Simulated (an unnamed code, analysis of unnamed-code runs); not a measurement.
## The self-interstitial P_i (6-fold void) in BP (F-43m) at charge −1

Wanted: the geometry of P_i (6-fold void) at charge −1 in BP (F-43m), and the states that it brings. We take a cell of 54 host atoms with 1 P put in.

Calculated with the unnamed code; plane-wave PAW DFT, PBE; relaxation and single points of a defect supercell at fixed charge in a uniform background.

**1. The structure**

The cell holds 55 atoms: 27 B and 28 P. Its edges and angles: a = 9.648 Å, b = 9.648 Å, c = 9.648 Å, α = 60.0°, β = 60.0°, γ = 60.0°. It derives from BP (space group F-43m). Nearest the centre at fractional (0.792, 0.125, 0.292): P55 at 0.00 Å, P38 at 1.89 Å, B3 at 1.89 Å, B45 at 1.89 Å, P50 at 1.89 Å, P20 at 1.89 Å, B39 at 1.89 Å, P52 at 2.95 Å. The cell carries charge −1.

Structure file:

```xyz
55
Lattice="0.0000 6.8221 6.8221 6.8221 0.0000 6.8221 6.8221 6.8221 0.0000" Properties=species:S:1:pos:R:3 pbc="T T T"
B     0.0000    0.0000    0.0000
P     3.4111    3.4111    3.4111
B     2.2740    2.2740    0.0000
P     5.6851    5.6851    3.4111
B     4.5481    4.5481    0.0000
P     7.9592    7.9592    3.4111
B     2.2740    0.0000    2.2740
P     5.6851    3.4111    5.6851
B     4.5481    2.2740    2.2740
P     7.9592    5.6851    5.6851
B     6.8221    4.5481    2.2740
P    10.2332    7.9592    5.6851
B     4.5481    0.0000    4.5481
P     7.9592    3.4111    7.9592
B     6.8221    2.2740    4.5481
P    10.2332    5.6851    7.9592
B     9.0962    4.5481    4.5481
P    12.5073    7.9592    7.9592
B     0.0000    2.2740    2.2740
P     3.4111    5.6851    5.6851
B     2.2740    4.5481    2.2740
P     5.6851    7.9592    5.6851
B     4.5481    6.8221    2.2740
P     7.9592   10.2332    5.6851
B     2.2740    2.2740    4.5481
P     5.6851    5.6851    7.9592
B     4.5481    4.5481    4.5481
P     7.9592    7.9592    7.9592
B     6.8221    6.8221    4.5481
P    10.2332   10.2332    7.9592
B     4.5481    2.2740    6.8221
P     7.9592    5.6851   10.2332
B     6.8221    4.5481    6.8221
P    10.2332    7.9592   10.2332
B     9.0962    6.8221    6.8221
P    12.5073   10.2332   10.2332
B     0.0000    4.5481    4.5481
P     3.4111    7.9592    7.9592
B     2.2740    6.8221    4.5481
P     5.6851   10.2332    7.9592
B     4.5481    9.0962    4.5481
P     7.9592   12.5073    7.9592
B     2.2740    4.5481    6.8221
P     5.6851    7.9592   10.2332
B     4.5481    6.8221    6.8221
P     7.9592   10.2332   10.2332
B     6.8221    9.0962    6.8221
P    10.2332   12.5073   10.2332
B     4.5481    4.5481    9.0962
P     7.9592    7.9592   12.5073
B     6.8221    6.8221    9.0962
P    10.2332   10.2332   12.5073
B     9.0962    9.0962    9.0962
P    12.5073   12.5073   12.5073
P     2.8426    7.3907    6.2536
```

Screening for the image-charge correction: ε∞ = 9.31, ε0 = 9.42, computed on the host (DFPT, PBEsol, on the r2SCAN cell), and a cell off the functional's own equilibrium shifts the ionic part.

The cell's shortest repeat is 9.6 Å.

**2. Relaxing the atoms, PBE**

Each atom starts 0.05 Å or so off its site in a random direction: a symmetric start keeps its symmetry, and would miss off-centre moves and Jahn–Teller distortions. Forces are taken at the zone centre alone. The cell holds 1 electron more than the neutral one, with a uniform background that keeps it neutral on the whole.

Input file qm1.relax_smeared/input.yaml:

```yaml
crystal:
  lattice:
    - [0.0, 2.27404919, 2.27404919]
    - [2.27404919, 0.0, 2.27404919]
    - [2.27404919, 2.27404919, 0.0]
  atoms:
    - { symbol: B, position: [0.0, 0.0, 0.0] }
    - { symbol: P, position: [0.75, 0.75, 0.75] }
  supercell: [3, 3, 3]
  defects:
    - { interstitial: { symbol: P, position: [0.791667, 0.125, 0.291667] } }
total_charge: -1
basis:
  ecutwfc: 420
  xc_grid: 2
hamiltonian:
  xc: pbe
  pseudopotentials: { kind: paw, paw: { folder: soft_1 } }
kpoints:
  mp_grid: { grid: [1, 1, 1] }
scf:
  occupations: { method: fermi_dirac, width: 0.01 }
  max_iter: 100
output:
  forces: true
  charged_corrections: { epsilon: 9.31, static_epsilon: 9.42 }
relax:
  f_tol: 0.01
  max_steps: 80
  random_displacement: { amplitude: 0.05, seed: 9547 }
checkpoint:
  write: "../qm1.relax_smeared.run"
  compress: false
  write_wavefunctions: true
  write_every: 100000
```

On the command line:

```
> dft run input.yaml --threads 4 --pin off --max-ram 7536MiB --backend cpu --events-out ev --progress --plain --runs-dir out
```

Numbers of over 12 decimals in the logs are rounded to 6 here.

The log of the run:

```text
[... repeated set-up lines and file paths are left out, and long positions are rounded to six places ...]
Engine: dft, aarch64-unknown-linux-gnu
Pseudopotentials: kind: paw
Pseudopotential: B, paw, valence charge 3, recommended cutoff 420 eV (normal), soft_1/B.paw
Pseudopotential: P, paw, valence charge 5, recommended cutoff 420 eV (normal), soft_1/P.paw
Functional definition: PBE
  parameter kappa = 0.804
  parameter beta = 0.066725
  exchange = pbe_x(kappa = kappa, mu = beta*pi^2/3)
  correlation = pbe_c(beta = beta)
Crystal: 55 atoms, lattice volume = 635.029 Å³
Basis set: ecut = 420 eV, 12339 PW (Γ), exchange–correlation on 144×144×144 points (8 copies of the dense FFT grid, shifted against one another)
Bands: 166, of which v1, the nominal top of the filled ones, is band 111 counted from 1 (110 counted from 0)
Symmetry: 1 space group operations
k-points: 1
Non-local potential: B, projectors of the file, l = 0: 2, l = 1: 2, l = 2: 1
Non-local potential: P, projectors of the file, l = 0: 2, l = 1: 2, l = 2: 1
PAW form: soft (Blöchl's): semilocal exchange-correlation on the pseudo side does not see the compensation charge
PAW one-centre angular grid: B, 110 points (default); XC on 64 Gauss nodes
PAW one-centre angular grid: P, 110 points (default); XC on 64 Gauss nodes
Initial density: superposition of atomic densities (chi_scale 0.1, normalization cell, long waves kept (reshape's long-wave potential 0.01 eV rms))
Initial wavefunctions: pseudopotential atomic-orbital guess
Functional: x = pbe(κ = 0.804, μ = 0.219515), c = pbe(β = 0.066725)
SCF iter   1: F=—  HF=-25374.999029 eV  |F-HF|=—  |Δ(HF+E_count)|=         —  Δρ=9.60e-2  dr2=6.77e1  ethr=3.10e-3  ⟨swp⟩=9.0  Hψ=866  notcnv=0  defer=14
preconditioner: auto → Resta (q_TF=auto, 2.290 Å⁻¹)  ε∞=5.3  [insulator: Δε(μ)=0.154 eV  Ē_g=10.545 eV  σ=0.010 eV  W_gap=1.00  n_scr=136 (ndim 8)  ℏωp=22.0 eV  f_vac=0.000  D(μ)=0.18/eV (n_scr^D=0)  ε∞_Penn≈5.3]
SCF iter   2: F=—  HF=-25357.144195 eV  |F-HF|=—  |Δ(HF+E_count)|=    1.79e1  Δρ=4.37e-2  dr2=1.24e1  ethr=3.10e-3  ⟨swp⟩=3.0  Hψ=315  notcnv=0  defer=48
SCF iter   3: F=—  HF=-25353.466477 eV  |F-HF|=—  |Δ(HF+E_count)|=    3.68e0  Δρ=1.23e-2  dr2=1.53e0  ethr=3.10e-3  ⟨swp⟩=3.0  Hψ=207  notcnv=0  defer=48
SCF iter   4: F=—  HF=-25353.334718 eV  |F-HF|=—  |Δ(HF+E_count)|=   1.32e-1  Δρ=5.01e-3  dr2=4.39e-1  ethr=6.91e-4  ⟨swp⟩=3.0  Hψ=244  notcnv=0  defer=48
SCF iter   5: F=—  HF=-25353.315982 eV  |F-HF|=—  |Δ(HF+E_count)|=   1.87e-2  Δρ=1.86e-3  dr2=2.12e-2  ethr=1.98e-4  ⟨swp⟩=3.0  Hψ=210  notcnv=0  defer=48
SCF iter   6: F=—  HF=-25353.329428 eV  |F-HF|=—  |Δ(HF+E_count)|=   1.34e-2  Δρ=7.48e-4  dr2=5.96e-3  ethr=9.53e-6  ⟨swp⟩=4.0  Hψ=327  notcnv=0  defer=48
SCF iter   7: F=—  HF=-25353.331483 eV  |F-HF|=—  |Δ(HF+E_count)|=   2.06e-3  Δρ=3.38e-4  dr2=1.48e-3  ethr=2.69e-6  ⟨swp⟩=2.0  Hψ=207  notcnv=0  defer=48
SCF iter   8: F=—  HF=-25353.331837 eV  |F-HF|=—  |Δ(HF+E_count)|=   3.54e-4  Δρ=7.71e-5  dr2=3.91e-5  ethr=6.68e-7  ⟨swp⟩=2.0  Hψ=171  notcnv=0  defer=48
SCF iter   9: F=—  HF=-25353.331870 eV  |F-HF|=—  |Δ(HF+E_count)|=   3.24e-5  Δρ=2.20e-5  dr2=3.22e-6  ethr=1.76e-8  ⟨swp⟩=3.0  Hψ=231  notcnv=0  defer=48
SCF iter  10: F=-25353.331874 eV  HF=-25353.331874 eV  |F-HF|=9.45e-8  |Δ(HF+E_count)|=   4.47e-6  Δρ=6.64e-6  dr2=4.97e-7  ethr=1.13e-9  ⟨swp⟩=5.0  Hψ=518  notcnv=0
SCF 1 converged in 10 iterations: F = -25353.331874 eV  dr2 = 4.97e-7
  greatest PAW one-centre occupation: 0.835 electrons in one spin orbital (limit 2), on the P atom at site 54 (counted from 0), in its partial waves of l = 0
relax step   1: F+E_penalty+E_count = -25353.33187412 eV  Δ(F+E_penalty+E_count) = +0.000e0 eV  max|allowed force component| = 9.477e0 eV/Å  Δτ_max = 0.0000 Å  (10 SCF iters, dr2 threshold 2.50e-6 eV, accepted)
[... the SCF cycles and remarks between the steps are left out from here to the last step ...]
relax step   2: F+E_penalty+E_count = -25357.08076293 eV  Δ(F+E_penalty+E_count) = -3.749e0 eV  max|allowed force component| = 4.061e0 eV/Å  Δτ_max = 0.1618 Å  (6 SCF iters, dr2 threshold 1.00e-4 eV, accepted)
relax step   3: F+E_penalty+E_count = -25358.35344414 eV  Δ(F+E_penalty+E_count) = -1.273e0 eV  max|allowed force component| = 1.456e0 eV/Å  Δτ_max = 0.2000 Å  (5 SCF iters, dr2 threshold 1.00e-4 eV, accepted)
relax step   4: F+E_penalty+E_count = -25359.03728678 eV  Δ(F+E_penalty+E_count) = -6.838e-1 eV  max|allowed force component| = 2.109e0 eV/Å  Δτ_max = 0.1952 Å  (5 SCF iters, dr2 threshold 1.00e-4 eV, accepted)
relax step   5: F+E_penalty+E_count = -25359.30634751 eV  Δ(F+E_penalty+E_count) = -2.691e-1 eV  max|allowed force component| = 1.795e0 eV/Å  Δτ_max = 0.1828 Å  (5 SCF iters, dr2 threshold 1.00e-4 eV, accepted)
relax step   6: F+E_penalty+E_count = -25359.67238607 eV  Δ(F+E_penalty+E_count) = -3.660e-1 eV  max|allowed force component| = 5.934e-1 eV/Å  Δτ_max = 0.2000 Å  (5 SCF iters, dr2 threshold 1.00e-4 eV, accepted)
relax step   7: F+E_penalty+E_count = -25359.73104723 eV  Δ(F+E_penalty+E_count) = -5.866e-2 eV  max|allowed force component| = 4.867e-1 eV/Å  Δτ_max = 0.0954 Å  (5 SCF iters, dr2 threshold 3.85e-5 eV, accepted)
relax step   8: F+E_penalty+E_count = -25359.90524304 eV  Δ(F+E_penalty+E_count) = -1.742e-1 eV  max|allowed force component| = 5.362e-1 eV/Å  Δτ_max = 0.2000 Å  (6 SCF iters, dr2 threshold 2.59e-5 eV, accepted)
relax step   9: F+E_penalty+E_count = -25359.91150433 eV  Δ(F+E_penalty+E_count) = -6.261e-3 eV  max|allowed force component| = 8.671e-1 eV/Å  Δτ_max = 0.1951 Å  (5 SCF iters, dr2 threshold 1.00e-4 eV, accepted)
relax step  10: F+E_penalty+E_count = -25360.00490308 eV  Δ(F+E_penalty+E_count) = -9.340e-2 eV  max|allowed force component| = 1.222e-1 eV/Å  Δτ_max = 0.0939 Å  (4 SCF iters, dr2 threshold 1.00e-4 eV, accepted)
relax step  11: F+E_penalty+E_count = -25360.00783559 eV  Δ(F+E_penalty+E_count) = -2.933e-3 eV  max|allowed force component| = 7.499e-2 eV/Å  Δτ_max = 0.0149 Å  (4 SCF iters, dr2 threshold 9.33e-7 eV, accepted)
relax step  12: F+E_penalty+E_count = -25360.00825482 eV  Δ(F+E_penalty+E_count) = -4.192e-4 eV  max|allowed force component| = 1.945e-2 eV/Å  Δτ_max = 0.0087 Å  (4 SCF iters, dr2 threshold 3.51e-7 eV, accepted)
relax step  13: F+E_penalty+E_count = -25360.00829802 eV  Δ(F+E_penalty+E_count) = -4.320e-5 eV  max|allowed force component| = 2.357e-2 eV/Å  Δτ_max = 0.0019 Å  (4 SCF iters, accepted)
SCF iter   1: F=—  HF=-25360.008321 eV  |F-HF|=—  |Δ(HF+E_count)|=         —  Δρ=4.06e-5  dr2=1.26e-5  ethr=3.93e-8  ⟨swp⟩=5.0  Hψ=391  notcnv=0  defer=47
SCF iter   2: F=—  HF=-25360.008314 eV  |F-HF|=—  |Δ(HF+E_count)|=   7.48e-6  Δρ=1.94e-5  dr2=2.18e-6  ethr=5.66e-9  ⟨swp⟩=2.0  Hψ=213  notcnv=0  defer=47
SCF iter   3: F=-25360.008313 eV  HF=-25360.008313 eV  |F-HF|=9.61e-9  |Δ(HF+E_count)|=   5.68e-7  Δρ=3.34e-6  dr2=5.08e-8  ethr=4.50e-11  ⟨swp⟩=4.0  Hψ=627  notcnv=0
SCF 14 converged in 3 iterations: F = -25360.008313 eV  dr2 = 5.08e-8
relax step  14: F+E_penalty+E_count = -25360.00831322 eV  Δ(F+E_penalty+E_count) = -1.519e-5 eV  max|allowed force component| = 7.788e-3 eV/Å  Δτ_max = 0.0009 Å  (3 SCF iters, accepted)
NSCF: frozen V_eff on 1 k-points
the band table was solved once a step of the walk had ended and its energy, with any forces and stress, was formed, with the checks that follow a solve (938 applications of the Hamiltonian). They found nothing against the state; [...]
SCF converged after 3 iterations
Free energy (F): -25360.008313 eV
Harris-Foulkes:  -25360.008313 eV  (|F-HF|=9.61e-9)
Internal energy: -25360.008313 eV  (E = F + TS)
E sigma→0 (E₀):  -25360.008313 eV
Fermi energy:    10.124408 eV
--- Per-component energies (eV) ---
  E_band       = 689.980179
  E_kinetic    = 3424.942590
  E_local      = -1757.924116  (includes V_loc(G=0)·N_el)
  E_nonlocal   = 1103.430766
  E_hartree    = 514.586823
  E_xc         = -2983.500974
  E_vxc        = -2824.423158  (∫ρ·V_xc dr)
  E_paw        = -17740.271015  (= ΣΔE_a)
  E_vpaw       = -285.220721  (= ΣTr[D̂ρ^β])
  E_aug_tail   = 0.000167  (compensation charges beyond the density's cutoff)
  E_ewald      = -7921.272553
  E_smearing   = -0.000000  (= −TS)
  E_closure    = 0.000000  (closes the sum)
  E_deformation_potential = -16.504304  (in the stress; not in F)
  Σ components = -25360.008313   (vs F -25360.008313, Δ=0.00e0)
--- Forces (eV/Å), atoms counted from 1 ---
  atom   1  B      0.00029708     0.00134492    -0.00116614
  atom   2  P      0.00027637     0.00022097     0.00005479
  atom   3  B     -0.00063576    -0.00082836    -0.00038926
  [... 16 atoms left out ...]
  atom  20  P      0.00003789    -0.00062497    -0.00101265
  [... 1 atom left out ...]
  atom  22  P     -0.00030053    -0.00013151    -0.00022063
  [... 15 atoms left out ...]
  atom  38  P     -0.00046397     0.00129027     0.00044330
  atom  39  B     -0.00009630    -0.00047401     0.00059970
  [... 1 atom left out ...]
  atom  41  B     -0.00040398    -0.00057901     0.00024635
  [... 3 atoms left out ...]
  atom  45  B     -0.00043925    -0.00016832    -0.00030606
  [... 4 atoms left out ...]
  atom  50  P      0.00778766    -0.00469472     0.00083909
  [... 1 atom left out ...]
  atom  52  P     -0.00079971    -0.00069149     0.00058624
  [... 2 atoms left out ...]
  atom  55  P     -0.00761625     0.00522449     0.00085450
  max |Σ_I F_I| component: 5.63e-5 eV/Å
--- Charged-cell corrections in eV (Makov–Payne, q = -1.000 e, ε = 9.420) ---
  F (periodic)     = -25360.008313  (uncorrected; the corrections below are reported, never added to it)
  E_corr1          = +0.256830  (monopole, q²α_M/2εL)
  F Makov-Payne    = -25359.751483  (F + E_corr1; no measured alignment; for a localised charge, not one spread in a band: unchecked)
  no potential alignment in this run, which stands beside a crystal: run the host's input off dft write-host-input, and read the two finished runs by dft place-levels (neither reads a slab, a wire or a sheet, whose cell leaves a vacuum)
--- Band table (eV) ---
  k-point 0: bands = ["-6.2563", "-4.8984", "-4.6678", "-4.2498", [... 158 left out ...] "16.7582", "16.9908", "17.2929", "17.3292"]
--- Relaxed structure (14 steps of the walk, 14 accepted, 0 SCFs on fresh bases) ---
  F+E_penalty+E_count = -25360.00831322 eV   max|allowed force component| = 7.788e-3 eV/Å
  atoms:
    - { symbol: B, position: [0.015716, -0.005685, -0.029925] }
    - { symbol: P, position: [0.247117, 0.252282, 0.252026] }
    - { symbol: B, position: [-0.012695, 0.022718, 0.355764] }
    [... 16 atoms left out ...]
    - { symbol: P, position: [0.570594, 0.260017, 0.255595] }
    [... 1 atom left out ...]
    - { symbol: P, position: [0.576959, 0.255278, 0.587610] }
    [... 15 atoms left out ...]
    - { symbol: P, position: [0.910333, 0.264907, 0.257759] }
    - { symbol: B, position: [0.637135, 0.014395, 0.350034] }
    [... 1 atom left out ...]
    - { symbol: B, position: [0.659189, 0.004902, 0.673196] }
    [... 3 atoms left out ...]
    - { symbol: B, position: [0.659086, 0.340876, 0.338399] }
    [... 4 atoms left out ...]
    - { symbol: P, position: [1.037846, 0.850002, 0.186546] }
    [... 1 atom left out ...]
    - { symbol: P, position: [0.907911, 0.923123, 0.594648] }
    [... 2 atoms left out ...]
    - { symbol: P, position: [0.843000, 0.044847, 0.261470] }
```

It took 55 s on 4 threads of Arm Neoverse N1, shared host; peak memory 0.73 GiB.

Relaxation path:

```csv
step,energy less that of the first step (eV),largest force component (eV/Å)
1,0.0000,9.4772
2,-3.7489,4.0606
3,-5.0216,1.4559
4,-5.7054,2.1087
5,-5.9745,1.7945
6,-6.3405,0.5934
7,-6.3992,0.4867
8,-6.5734,0.5362
9,-6.5796,0.8671
10,-6.6730,0.1222
11,-6.6760,0.0750
12,-6.6764,0.0195
13,-6.6764,0.0236
14,-6.6764,0.0078
```

The atoms that moved most (Å, from the sites as typed, ahead of the random displacement, the mean shift of all atoms taken out):

```
atom      dx      dy      dz  length
 P50  -0.889   0.399   0.374   1.044
 P55  -0.754   0.149  -0.194   0.793
  B3   0.306   0.071   0.071   0.322
  B1  -0.244  -0.092   0.071   0.271
 B39   0.211  -0.083  -0.101   0.248
 B15  -0.149   0.062  -0.101   0.190
 P38   0.153   0.015   0.061   0.165
 P52   0.120   0.022  -0.013   0.122
```

The largest force component ends at 0.0078 eV/Å, within the tolerance of 0.01 eV/Å. The energy fell by 6.68 eV, counted from the randomly displaced start.

Neighbours of P55 at the end:

```csv
atom,distance (Å)
B39,1.843
B3,1.894
P50,2.014
P20,2.407
P38,2.492
B1,2.606
P42,2.737
B45,2.755
```

Among the bonds that opened: P50–B39 1.97 to 3.20 Å.

Among the atoms that came to bonding distance: P50–P8 2.41 Å (from 3.22).

(Continued in part 2 of 2.)

[Logs are printed without paths, hosts, clocks, repeated set-up lines and the standing remarks that a program may print on its own settings, such as how far it seeks lower states.]

[Hosts, paths, dates, database ids (printed as entryN), source tags and the programs' standing remarks are cut or masked in the printed files.]

[A defect's name tells the site on which it was built; relaxed atoms can leave that site.]

[For some hosts the program warned that the k-mesh of the response run may be too coarse for force constants and the static dielectric constant; such warnings are not shown here.]
